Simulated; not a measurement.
# Nb_Si (−1) in a 126-atom cell of Si3N4 (P6_3/m)

Aim: the structure, spin and electronic states of Nb_Si in Si3N4 (P6_3/m) with charge −1. The model is a cell of 126 host atoms with 1 Si taken out and 1 Nb put in.

Method: plane-wave PAW DFT, PBEsol; relaxation and single points of a defect supercell at fixed charge in a uniform background.

## 1. The starting structure

The cell holds 126 atoms: 53 Si, 72 N and 1 Nb. Its edges and angles: a = 13.206 Å, b = 13.206 Å, c = 8.731 Å, α = 90.0°, β = 90.0°, γ = 120.0°. It derives from Si3N4 (space group P6_3/m). Nearest the centre at fractional (0.353, 0.473, 0.583): Nb44 at 0.00 Å, N62 at 1.73 Å, N113 at 1.74 Å, N71 at 1.74 Å, N67 at 1.74 Å, Si86 at 2.91 Å, Si2 at 2.91 Å, Si56 at 3.00 Å. The cell carries charge −1.

The host's dielectric constants go in as inputs: (4.29, 4.29, 4.37) for the electrons alone, (8.29, 8.29, 8.25) with the ions, from a response run on this crystal (DFPT, PBEsol) at that run's own cell.

The cell's shortest repeat is 8.7 Å.

## 2. Relaxation, PBEsol

Random displacements of about 0.05 Å break the site symmetry at the start, so that the relaxation can reach a distorted minimum if there is one. Forces are taken at one point at (¼, ¼, ¼). The cell holds 1 electron more than the neutral one, with a uniform background that keeps it neutral on the whole.

The input, qm1.relax/input.yaml:

```yaml
crystal:
  lattice:
    - [11.43668588, 6.60297367, 0.0]
    - [-11.43668588, 6.60297367, 0.0]
    - [0.0, 0.0, 8.73076733]
  atoms:
    - { symbol: Si, position: [0.01950046, 0.80655545, 0.25] }
    - { symbol: Si, position: [0.3528338, 0.47322211, 0.25] }
    - { symbol: Si, position: [0.68616713, 0.13988878, 0.25] }
    - { symbol: Si, position: [0.21294502, 0.01950046, 0.08333333] }
    - { symbol: Si, position: [0.54627835, 0.68616713, 0.08333333] }
    - { symbol: Si, position: [0.87961168, 0.3528338, 0.08333333] }
    - { symbol: Si, position: [0.13988878, 0.45372165, 0.08333333] }
    - { symbol: Si, position: [0.47322211, 0.12038832, 0.08333333] }
    - { symbol: Si, position: [0.80655545, 0.78705498, 0.08333333] }
    - { symbol: Si, position: [0.19344455, 0.21294502, 0.25] }
    - { symbol: Si, position: [0.52677789, 0.87961168, 0.25] }
    - { symbol: Si, position: [0.86011122, 0.54627835, 0.25] }
    - { symbol: Si, position: [0.12038832, 0.6471662, 0.25] }
    - { symbol: Si, position: [0.45372165, 0.31383287, 0.25] }
    - { symbol: Si, position: [0.78705498, 0.98049954, 0.25] }
    - { symbol: Si, position: [0.31383287, 0.86011122, 0.08333333] }
    - { symbol: Si, position: [0.6471662, 0.52677789, 0.08333333] }
    - { symbol: Si, position: [0.98049954, 0.19344455, 0.08333333] }
    - { symbol: "N", position: [0.0, 0.66666667, 0.25] }
    - { symbol: "N", position: [0.33333333, 0.33333333, 0.25] }
    - { symbol: "N", position: [0.66666667, 0.0, 0.25] }
    - { symbol: "N", position: [0.0, 0.33333333, 0.08333333] }
    - { symbol: "N", position: [0.33333333, 0.0, 0.08333333] }
    - { symbol: "N", position: [0.66666667, 0.66666667, 0.08333333] }
    - { symbol: "N", position: [0.21345843, 0.45653274, 0.25] }
    - { symbol: "N", position: [0.54679176, 0.12319941, 0.25] }
    - { symbol: "N", position: [0.8801251, 0.78986608, 0.25] }
    - { symbol: "N", position: [0.09025902, 0.8801251, 0.08333333] }
    - { symbol: "N", position: [0.42359235, 0.54679176, 0.08333333] }
    - { symbol: "N", position: [0.75692569, 0.21345843, 0.08333333] }
    - { symbol: "N", position: [0.12319941, 0.57640765, 0.08333333] }
    - { symbol: "N", position: [0.45653274, 0.24307431, 0.08333333] }
    - { symbol: "N", position: [0.78986608, 0.90974098, 0.08333333] }
    - { symbol: "N", position: [0.21013392, 0.09025902, 0.25] }
    - { symbol: "N", position: [0.54346726, 0.75692569, 0.25] }
    - { symbol: "N", position: [0.87680059, 0.42359235, 0.25] }
    - { symbol: "N", position: [0.1198749, 0.21013392, 0.08333333] }
    - { symbol: "N", position: [0.45320824, 0.87680059, 0.08333333] }
    - { symbol: "N", position: [0.78654157, 0.54346726, 0.08333333] }
    - { symbol: "N", position: [0.24307431, 0.78654157, 0.25] }
    - { symbol: "N", position: [0.57640765, 0.45320824, 0.25] }
    - { symbol: "N", position: [0.90974098, 0.1198749, 0.25] }
    - { symbol: Si, position: [0.01950046, 0.80655545, 0.58333333] }
    - { symbol: Nb, position: [0.3528338, 0.47322211, 0.58333333] }
    - { symbol: Si, position: [0.68616713, 0.13988878, 0.58333333] }
    - { symbol: Si, position: [0.21294502, 0.01950046, 0.41666667] }
    - { symbol: Si, position: [0.54627835, 0.68616713, 0.41666667] }
    - { symbol: Si, position: [0.87961168, 0.3528338, 0.41666667] }
    - { symbol: Si, position: [0.13988878, 0.45372165, 0.41666667] }
    - { symbol: Si, position: [0.47322211, 0.12038832, 0.41666667] }
    - { symbol: Si, position: [0.80655545, 0.78705498, 0.41666667] }
    - { symbol: Si, position: [0.19344455, 0.21294502, 0.58333333] }
    - { symbol: Si, position: [0.52677789, 0.87961168, 0.58333333] }
    - { symbol: Si, position: [0.86011122, 0.54627835, 0.58333333] }
    - { symbol: Si, position: [0.12038832, 0.6471662, 0.58333333] }
    - { symbol: Si, position: [0.45372165, 0.31383287, 0.58333333] }
    - { symbol: Si, position: [0.78705498, 0.98049954, 0.58333333] }
    - { symbol: Si, position: [0.31383287, 0.86011122, 0.41666667] }
    - { symbol: Si, position: [0.6471662, 0.52677789, 0.41666667] }
    - { symbol: Si, position: [0.98049954, 0.19344455, 0.41666667] }
    - { symbol: "N", position: [0.0, 0.66666667, 0.58333333] }
    - { symbol: "N", position: [0.33333333, 0.33333333, 0.58333333] }
    - { symbol: "N", position: [0.66666667, 0.0, 0.58333333] }
    - { symbol: "N", position: [0.0, 0.33333333, 0.41666667] }
    - { symbol: "N", position: [0.33333333, 0.0, 0.41666667] }
    - { symbol: "N", position: [0.66666667, 0.66666667, 0.41666667] }
    - { symbol: "N", position: [0.21345843, 0.45653274, 0.58333333] }
    - { symbol: "N", position: [0.54679176, 0.12319941, 0.58333333] }
    - { symbol: "N", position: [0.8801251, 0.78986608, 0.58333333] }
    - { symbol: "N", position: [0.09025902, 0.8801251, 0.41666667] }
    - { symbol: "N", position: [0.42359235, 0.54679176, 0.41666667] }
    - { symbol: "N", position: [0.75692569, 0.21345843, 0.41666667] }
    - { symbol: "N", position: [0.12319941, 0.57640765, 0.41666667] }
    - { symbol: "N", position: [0.45653274, 0.24307431, 0.41666667] }
    - { symbol: "N", position: [0.78986608, 0.90974098, 0.41666667] }
    - { symbol: "N", position: [0.21013392, 0.09025902, 0.58333333] }
    - { symbol: "N", position: [0.54346726, 0.75692569, 0.58333333] }
    - { symbol: "N", position: [0.87680059, 0.42359235, 0.58333333] }
    - { symbol: "N", position: [0.1198749, 0.21013392, 0.41666667] }
    - { symbol: "N", position: [0.45320824, 0.87680059, 0.41666667] }
    - { symbol: "N", position: [0.78654157, 0.54346726, 0.41666667] }
    - { symbol: "N", position: [0.24307431, 0.78654157, 0.58333333] }
    - { symbol: "N", position: [0.57640765, 0.45320824, 0.58333333] }
    - { symbol: "N", position: [0.90974098, 0.1198749, 0.58333333] }
    - { symbol: Si, position: [0.01950046, 0.80655545, 0.91666667] }
    - { symbol: Si, position: [0.3528338, 0.47322211, 0.91666667] }
    - { symbol: Si, position: [0.68616713, 0.13988878, 0.91666667] }
    - { symbol: Si, position: [0.21294502, 0.01950046, 0.75] }
    - { symbol: Si, position: [0.54627835, 0.68616713, 0.75] }
    - { symbol: Si, position: [0.87961168, 0.3528338, 0.75] }
    - { symbol: Si, position: [0.13988878, 0.45372165, 0.75] }
    - { symbol: Si, position: [0.47322211, 0.12038832, 0.75] }
    - { symbol: Si, position: [0.80655545, 0.78705498, 0.75] }
    - { symbol: Si, position: [0.19344455, 0.21294502, 0.91666667] }
    - { symbol: Si, position: [0.52677789, 0.87961168, 0.91666667] }
    - { symbol: Si, position: [0.86011122, 0.54627835, 0.91666667] }
    - { symbol: Si, position: [0.12038832, 0.6471662, 0.91666667] }
    - { symbol: Si, position: [0.45372165, 0.31383287, 0.91666667] }
    - { symbol: Si, position: [0.78705498, 0.98049954, 0.91666667] }
    - { symbol: Si, position: [0.31383287, 0.86011122, 0.75] }
    - { symbol: Si, position: [0.6471662, 0.52677789, 0.75] }
    - { symbol: Si, position: [0.98049954, 0.19344455, 0.75] }
    - { symbol: "N", position: [0.0, 0.66666667, 0.91666667] }
    - { symbol: "N", position: [0.33333333, 0.33333333, 0.91666667] }
    - { symbol: "N", position: [0.66666667, 0.0, 0.91666667] }
    - { symbol: "N", position: [0.0, 0.33333333, 0.75] }
    - { symbol: "N", position: [0.33333333, 0.0, 0.75] }
    - { symbol: "N", position: [0.66666667, 0.66666667, 0.75] }
    - { symbol: "N", position: [0.21345843, 0.45653274, 0.91666667] }
    - { symbol: "N", position: [0.54679176, 0.12319941, 0.91666667] }
    - { symbol: "N", position: [0.8801251, 0.78986608, 0.91666667] }
    - { symbol: "N", position: [0.09025902, 0.8801251, 0.75] }
    - { symbol: "N", position: [0.42359235, 0.54679176, 0.75] }
    - { symbol: "N", position: [0.75692569, 0.21345843, 0.75] }
    - { symbol: "N", position: [0.12319941, 0.57640765, 0.75] }
    - { symbol: "N", position: [0.45653274, 0.24307431, 0.75] }
    - { symbol: "N", position: [0.78986608, 0.90974098, 0.75] }
    - { symbol: "N", position: [0.21013392, 0.09025902, 0.91666667] }
    - { symbol: "N", position: [0.54346726, 0.75692569, 0.91666667] }
    - { symbol: "N", position: [0.87680059, 0.42359235, 0.91666667] }
    - { symbol: "N", position: [0.1198749, 0.21013392, 0.75] }
    - { symbol: "N", position: [0.45320824, 0.87680059, 0.75] }
    - { symbol: "N", position: [0.78654157, 0.54346726, 0.75] }
    - { symbol: "N", position: [0.24307431, 0.78654157, 0.91666667] }
    - { symbol: "N", position: [0.57640765, 0.45320824, 0.91666667] }
    - { symbol: "N", position: [0.90974098, 0.1198749, 0.91666667] }
  host:
    repeats: [1, 1, 3]
    atoms:
      - { symbol: Si, position: [0.01950046, 0.80655545, 0.75] }
      - { symbol: Si, position: [0.3528338, 0.47322211, 0.75] }
      # ... 40 more atoms of the perfect host
total_charge: -1
basis:
  ecutwfc: 420
  xc_grid: 2
hamiltonian:
  xc: pbesol
  pseudopotentials: { kind: paw, paw: { folder: soft_1 }, xc_functional: pbe }
kpoints:
  mp_grid: { grid: [1, 1, 1], shift: [0.25, 0.25, 0.25] }
scf:
  occupations: { method: fixed }
  max_iter: 100
output:
  forces: true
  charged_corrections:
    epsilon: [4.29, 4.29, 4.37]
    static_epsilon: [8.29, 8.29, 8.25]
    defect_position: [0.352834, 0.473222, 0.583333]
relax:
  f_tol: 0.02
  max_steps: 80
  random_displacement: { amplitude: 0.05, seed: 4683 }
checkpoint:
  write: "../qm1.relax.run"
  compress: false
  write_wavefunctions: true
  write_every: 100000
```

Run with:

```console
$ dft run input.yaml --threads 4 --pin off --max-ram 15073MiB --backend cpu --events-out ev --progress --plain --runs-dir out
```

Numbers of over 12 decimals in the logs are rounded to 6 here.

The log of the run:

```text
[... repeated set-up lines and file paths are left out, and long positions are rounded to six places ...]
Engine: dft, aarch64-unknown-linux-gnu
Pseudopotentials: kind: paw
Pseudopotential: Si, paw, valence charge 4, recommended cutoff 420 eV (normal), soft_1/Si.paw
Pseudopotential: N, paw, valence charge 5, recommended cutoff 420 eV (normal), soft_1/N.paw
Pseudopotential: Nb, paw, valence charge 13, recommended cutoff 420 eV (normal), soft_1/Nb.paw
Functional definition: PBEsol
  exchange = pbesol_x
  correlation = pbesol_c
Crystal: 126 atoms, lattice volume = 1318.628 Å³
Basis set: ecut = 420 eV, 25805 PW (Γ), exchange–correlation on 180×180×120 points (8 copies of the dense FFT grid, shifted against one another)
Bands: 419, of which v1, the nominal top of the filled ones, is band 293 counted from 1 (292 counted from 0)
Symmetry: 1 space group operations
k-points: 1
Non-local potential: Si, projectors of the file, l = 0: 2, l = 1: 2, l = 2: 1
Non-local potential: N, projectors of the file, l = 0: 2, l = 1: 2, l = 2: 1
Non-local potential: Nb, projectors of the file, l = 0: 3, l = 1: 2, l = 2: 2, l = 3: 1
PAW form: soft (Blöchl's): semilocal exchange-correlation on the pseudo side does not see the compensation charge
PAW frozen core: Si, regenerated for the run's functional, and the local potential with it (the file was generated under x = pbe(κ = 0.804, μ = 0.219515), c = pbe(β = 0.066725))
PAW frozen core: N, regenerated for the run's functional, and the local potential with it (the file was generated under x = pbe(κ = 0.804, μ = 0.219515), c = pbe(β = 0.066725))
PAW frozen core: Nb, regenerated for the run's functional, and the local potential with it (the file was generated under x = pbe(κ = 0.804, μ = 0.219515), c = pbe(β = 0.066725))
PAW one-centre angular grid: Si, 110 points (default); XC on 64 Gauss nodes
PAW one-centre angular grid: N, 110 points (default); XC on 64 Gauss nodes
PAW one-centre angular grid: Nb, 590 points (default); XC on 64 Gauss nodes
Initial density: superposition of atomic densities (chi_scale 0.1, normalization cell, long waves kept (reshape's long-wave potential 0.34 eV rms))
Initial wavefunctions: pseudopotential atomic-orbital guess
Functional: x = pbesol(κ = 0.804, μ = 0.123457), c = pbesol(β = 0.046)
SCF iter   1: F=—  HF=-64913.411938 eV  |F-HF|=—  |Δ(HF+E_count)|=         —  Δρ=1.47e-1  dr2=3.14e2  ethr=3.10e-3  ⟨swp⟩=6.0  Hψ=1657  notcnv=0  defer=124
preconditioner: auto → Resta (q_TF=auto, 2.383 Å⁻¹)  ε∞=3.6  [insulator: Δε(μ)=0.627 eV  Ē_g=15.224 eV  n_scr=282 (ndim 8)  ℏωp=24.6 eV  f_vac=0.010  ε∞_Penn≈3.6]
SCF iter   2: F=—  HF=-64819.155484 eV  |F-HF|=—  |Δ(HF+E_count)|=    9.43e1  Δρ=4.82e-2  dr2=1.89e1  ethr=3.10e-3  ⟨swp⟩=4.0  Hψ=955  notcnv=0  defer=122
SCF iter   3: F=—  HF=-64815.521211 eV  |F-HF|=—  |Δ(HF+E_count)|=    3.63e0  Δρ=2.35e-2  dr2=4.06e0  ethr=3.10e-3  ⟨swp⟩=3.0  Hψ=439  notcnv=0  defer=121
SCF iter   4: F=—  HF=-64815.179643 eV  |F-HF|=—  |Δ(HF+E_count)|=   3.42e-1  Δρ=8.44e-3  dr2=2.17e0  ethr=6.93e-4  ⟨swp⟩=4.0  Hψ=600  notcnv=0  defer=124
SCF iter   5: F=—  HF=-64814.902507 eV  |F-HF|=—  |Δ(HF+E_count)|=   2.77e-1  Δρ=2.17e-3  dr2=1.19e-1  ethr=3.70e-4  ⟨swp⟩=4.0  Hψ=729  notcnv=0  defer=124
SCF iter   6: F=—  HF=-64814.920550 eV  |F-HF|=—  |Δ(HF+E_count)|=   1.80e-2  Δρ=1.12e-3  dr2=2.81e-2  ethr=2.03e-5  ⟨swp⟩=5.0  Hψ=598  notcnv=0  defer=124
SCF iter   7: F=—  HF=-64814.929054 eV  |F-HF|=—  |Δ(HF+E_count)|=   8.50e-3  Δρ=4.17e-4  dr2=4.00e-3  ethr=4.79e-6  ⟨swp⟩=4.0  Hψ=526  notcnv=0  defer=124
SCF iter   8: F=—  HF=-64814.931908 eV  |F-HF|=—  |Δ(HF+E_count)|=   2.85e-3  Δρ=1.53e-4  dr2=6.41e-4  ethr=6.82e-7  ⟨swp⟩=2.0  Hψ=640  notcnv=0  defer=124
SCF iter   9: F=—  HF=-64814.932786 eV  |F-HF|=—  |Δ(HF+E_count)|=   8.78e-4  Δρ=8.49e-5  dr2=1.16e-4  ethr=1.09e-7  ⟨swp⟩=3.0  Hψ=584  notcnv=0  defer=124
[...]
relax step  10: F+E_penalty+E_count = -64823.99376935 eV  Δ(F+E_penalty+E_count) = +5.930e-5 eV  max|allowed force component| = 6.679e-2 eV/Å  Δτ_max = 0.0063 Å  (6 SCF iters, rejected (line search))
relax step  12: F+E_penalty+E_count = -64823.99376226 eV  Δ(F+E_penalty+E_count) = +6.662e-5 eV  max|allowed force component| = 6.809e-2 eV/Å  Δτ_max = 0.0063 Å  (6 SCF iters, rejected (line search))
relax step  13: F+E_penalty+E_count = -64823.99400023 eV  Δ(F+E_penalty+E_count) = -1.714e-4 eV  max|allowed force component| = 6.737e-3 eV/Å  Δτ_max = 0.0031 Å  (6 SCF iters, accepted)
NSCF: frozen V_eff on 1 k-points
[...]
SCF converged after 6 iterations
Free energy (F): -64823.994000 eV
Harris-Foulkes:  -64823.994000 eV  (|F-HF|=3.49e-10)
Internal energy: -64823.994000 eV  (E = F + TS)
E sigma→0 (E₀):  -64823.994000 eV
Fermi energy:    11.046010 eV
--- Per-component energies (eV) ---
  E_band       = 379.617716
  E_kinetic    = 12317.190168
  E_local      = -19519.451607  (includes V_loc(G=0)·N_el)
  E_nonlocal   = 3754.492132
  E_hartree    = 6924.714321
  E_xc         = -7498.058450
  E_vxc        = -8303.639602  (∫ρ·V_xc dr)
  E_paw        = -38326.640128  (= ΣΔE_a)
  E_vpaw       = -1718.466846  (= ΣTr[D̂ρ^β])
  E_aug_tail   = 0.064730  (compensation charges beyond the density's cutoff)
  E_ewald      = -22480.189709
  E_core_change = 3.884541  (= ΣΔE_core)
  E_smearing   = -0.000000  (= −TS)
  E_closure    = 0.000000  (closes the sum)
  E_deformation_potential = -16.443875  (in the stress; not in F)
  Σ components = -64823.994000   (vs F -64823.994000, Δ=0.00e0)
--- Forces (eV/Å), atoms counted from 1 ---
  atom   1  Si    -0.00070272    -0.00014059     0.00025935
  atom   2  Si     0.00252268    -0.00061360     0.00351487
  [... 41 atoms left out ...]
  atom  44  Nb    -0.00299556     0.00180419     0.00133254
  [... 2 atoms left out ...]
  atom  47  Si     0.00144800    -0.00136992     0.00135577
  [... 4 atoms left out ...]
  atom  52  Si     0.00147520    -0.00004713    -0.00170041
  [... 3 atoms left out ...]
  atom  56  Si    -0.00026969    -0.00094152    -0.00338376
  [... 5 atoms left out ...]
  atom  62  N      0.00078287    -0.00079980     0.00414069
  [... 4 atoms left out ...]
  atom  67  N      0.00007430    -0.00037965    -0.00216248
  [... 3 atoms left out ...]
  atom  71  N     -0.00175694     0.00215643    -0.00452410
  [... 14 atoms left out ...]
  atom  86  Si    -0.00161994    -0.00080097     0.00307161
  [... 26 atoms left out ...]
  atom 113  N      0.00673728    -0.00254032    -0.00593496
  [... 13 atoms left out ...]
  max |Σ_I F_I| component: 2.17e-5 eV/Å
--- Charged-cell corrections in eV (Makov–Payne, q = -1.000 e, ε = [8.290, 8.290, 8.250]) ---
  F (periodic)     = -64823.994000  (uncorrected; the corrections below are reported, never added to it)
  E_corr1          = +0.218289  (monopole, q²α_M/2ε̄L, of the cell on which ε is isotropic)
  F Makov-Payne    = -64823.775711  (F + E_corr1; no measured alignment; for a localised charge, not one spread in a band: unchecked)
  no potential alignment in this run, which stands beside a crystal: run the host's input off dft write-host-input, and read the two finished runs by dft place-levels (neither reads a slab, a wire or a sheet, whose cell leaves a vacuum)
--- Band table (eV) ---
  k-point 0: bands = ["-44.7425", "-21.5369", "-21.1121", "-20.6788", [... 411 left out ...] "17.2347", "17.2576", "17.2991", "17.3156"]
--- Relaxed structure (13 steps of the walk, 10 accepted, 0 SCFs on fresh bases) ---
  F+E_penalty+E_count = -64823.99400023 eV   max|allowed force component| = 6.737e-3 eV/Å
  atoms:
    - { symbol: Si, position: [0.018647, 0.805295, 0.249013] }
    - { symbol: Si, position: [0.347411, 0.471061, 0.241021] }
    [... 41 atoms left out ...]
    - { symbol: Nb, position: [0.385834, 0.484991, 0.583299] }
    [... 2 atoms left out ...]
    - { symbol: Si, position: [0.548378, 0.686812, 0.421800] }
    [... 4 atoms left out ...]
    - { symbol: Si, position: [0.188826, 0.206043, 0.583199] }
    [... 3 atoms left out ...]
    - { symbol: Si, position: [0.453666, 0.307610, 0.583180] }
    [... 5 atoms left out ...]
    - { symbol: N, position: [0.330061, 0.313445, 0.583075] }
    [... 4 atoms left out ...]
    - { symbol: N, position: [0.213694, 0.459778, 0.583239] }
    [... 3 atoms left out ...]
    - { symbol: N, position: [0.429234, 0.555566, 0.383852] }
    [... 14 atoms left out ...]
    - { symbol: Si, position: [0.347408, 0.471078, 0.925454] }
    [... 26 atoms left out ...]
    - { symbol: N, position: [0.429185, 0.555713, 0.782728] }
    [... 13 atoms left out ...]
```

Wall time 6.2 min (4 threads of Arm Neoverse V1, shared host); peak memory 3.1 GiB; 24 min of CPU time.

Step by step:

```
step  energy less that of the first step (eV)  largest force component (eV/Å)
   1                                   0.0000                          8.3565
   2                                  -6.0084                          3.2497
   3                                  -8.4820                          1.8545
   4                                  -8.9231                          0.6844
   5                                  -8.8745                          1.0566
   6                                  -9.0436                          0.2322
   7                                  -9.0479                          0.2466
   8                                  -9.0604                          0.0845
   9                                  -9.0609                          0.0308
  10                                  -9.0609                          0.0668
  11                                  -9.0609                          0.0306
  12                                  -9.0609                          0.0681
  13                                  -9.0611                          0.0067
```

Relaxation steps 5, 10, 12 were tried and not accepted.

The atoms that moved most (Å, from the sites as typed, ahead of the random displacement, the mean shift of all atoms taken out):

```
atom      dx      dy      dz  length
Nb44   0.246   0.298   0.001   0.386
N113  -0.035   0.098   0.287   0.305
 N71  -0.033   0.098  -0.285   0.304
 N62   0.193  -0.150  -0.001   0.245
 N83  -0.168  -0.043   0.000   0.173
 N76   0.010  -0.119   0.000   0.120
Si86  -0.035  -0.047   0.078   0.097
 Si2  -0.034  -0.047  -0.077   0.097
```

The largest force component ends at 0.0067 eV/Å, within the tolerance of 0.02 eV/Å. The energy fell by 9.06 eV, counted from the randomly displaced start.

Neighbours of Nb44 at the end:

```
atom  distance (Å)
 N71         1.922
N113         1.923
 N62         2.002
 N67         2.126
 N83         2.576
Si89         2.824
Si47         2.825
Si56         2.896
```

[end of part 1 of 2]

[Logs are printed without paths, hosts, clocks, repeated set-up lines and the standing remarks that a program may print on its own settings, such as how far it seeks lower states.]

[Hosts, paths, dates, database ids (printed as entryN), source tags and the programs' standing remarks are cut or masked in the printed files.]

[A defect's name tells the site on which it was built; relaxed atoms can leave that site.]

[For some hosts the program warned that the k-mesh of the response run may be too coarse for force constants and the static dielectric constant; such warnings are not shown here.]
